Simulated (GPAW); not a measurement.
Computed results, one entry a study.

## How the form of the self-energy moves the gap of ZnGeP2 (I-42d)

The structure is tetragonal, space group I-42d (No. 122). The conventional cell has a = 5.460 Å, b = 5.460 Å, c = 10.760 Å, α = 90.00°, β = 90.00°, γ = 90.00°. Zn has 4 P at 2.40 Å nearest. Ge has 4 P at 2.31 Å nearest. Nearest to P lie 2 Ge at 2.31 Å and 2 Zn at 2.40 Å. Farther neighbours are not listed.

```
Zn Ge P
1.0
    -2.73000    2.73000    5.38000
     2.73000   -2.73000    5.38000
     2.73000    2.73000   -5.38000
Zn Ge P
2 2 4
Cartesian
  0.0000 0.0000 0.0000
  0.0000 2.7300 2.6900
  0.0000 0.0000 5.3800
  2.7300 0.0000 2.6900
  1.4414 1.3650 1.3450
  1.3650 4.0186 -1.3450
  1.2886 1.3650 6.7250
  1.3650 -1.2886 4.0350
```

* method: DFT, PBE, plane waves, PAW (and 1 further level or step)
* program: GPAW 26.7.0
* settings of one run: cutoff 600 eV, GPAW PAW setups 1.2.1 data release, 4×4×4 k-mesh, nbands 138
* cost: 3 runs, 42 min in all on 4 MPI ranks of Arm Neoverse V1, shared host (the runs of this entry)
* notes: The database entry behind the starting cell differs from later determinations by our own check (c about 0.5 % long). The cell and positions come from the Crystallography Open Database and are kept as given unless a step says otherwise. Limits: no spin-orbit coupling. Bands and cutoff are finite, so the gap is not at the basis limit. The miss can reach some tenths of an eV and take either sign; the mesh is an error of its own. Mesh or cutoff lie under what a gap needs, so these runs test behaviour and cost; their gaps are not to be quoted.
* G0W0, Godby-Needs plasmon pole: 1.828 eV
* G0W0 with rALDA vertex: 1.916 eV
* known limits: not at the basis limit; no spin-orbit coupling

G0W0 with rALDA vertex: +0.088 eV against G0W0, Godby-Needs plasmon pole, at other bands or cutoff, so not like for like. With the rALDA kernel as a vertex the gap is 1.75 eV (in the polarisability), 2.02 eV (in the self-energy) and 1.95 eV (in both), against 1.83 eV without.

[Paths, hosts, dates, memory and timing lines, banners, echoed tables and standing remarks are left out of the program output.]

[Logs are printed without paths, hosts, clocks, repeated set-up lines and the standing remarks that a program may print on its own settings, such as how far it seeks lower states.]

[Runs of the session that timed out or met a known fault of the program may be left out.]

[Hosts, paths, dates, database ids (printed as entryN), source tags and the programs' standing remarks are cut or masked in the printed files.]
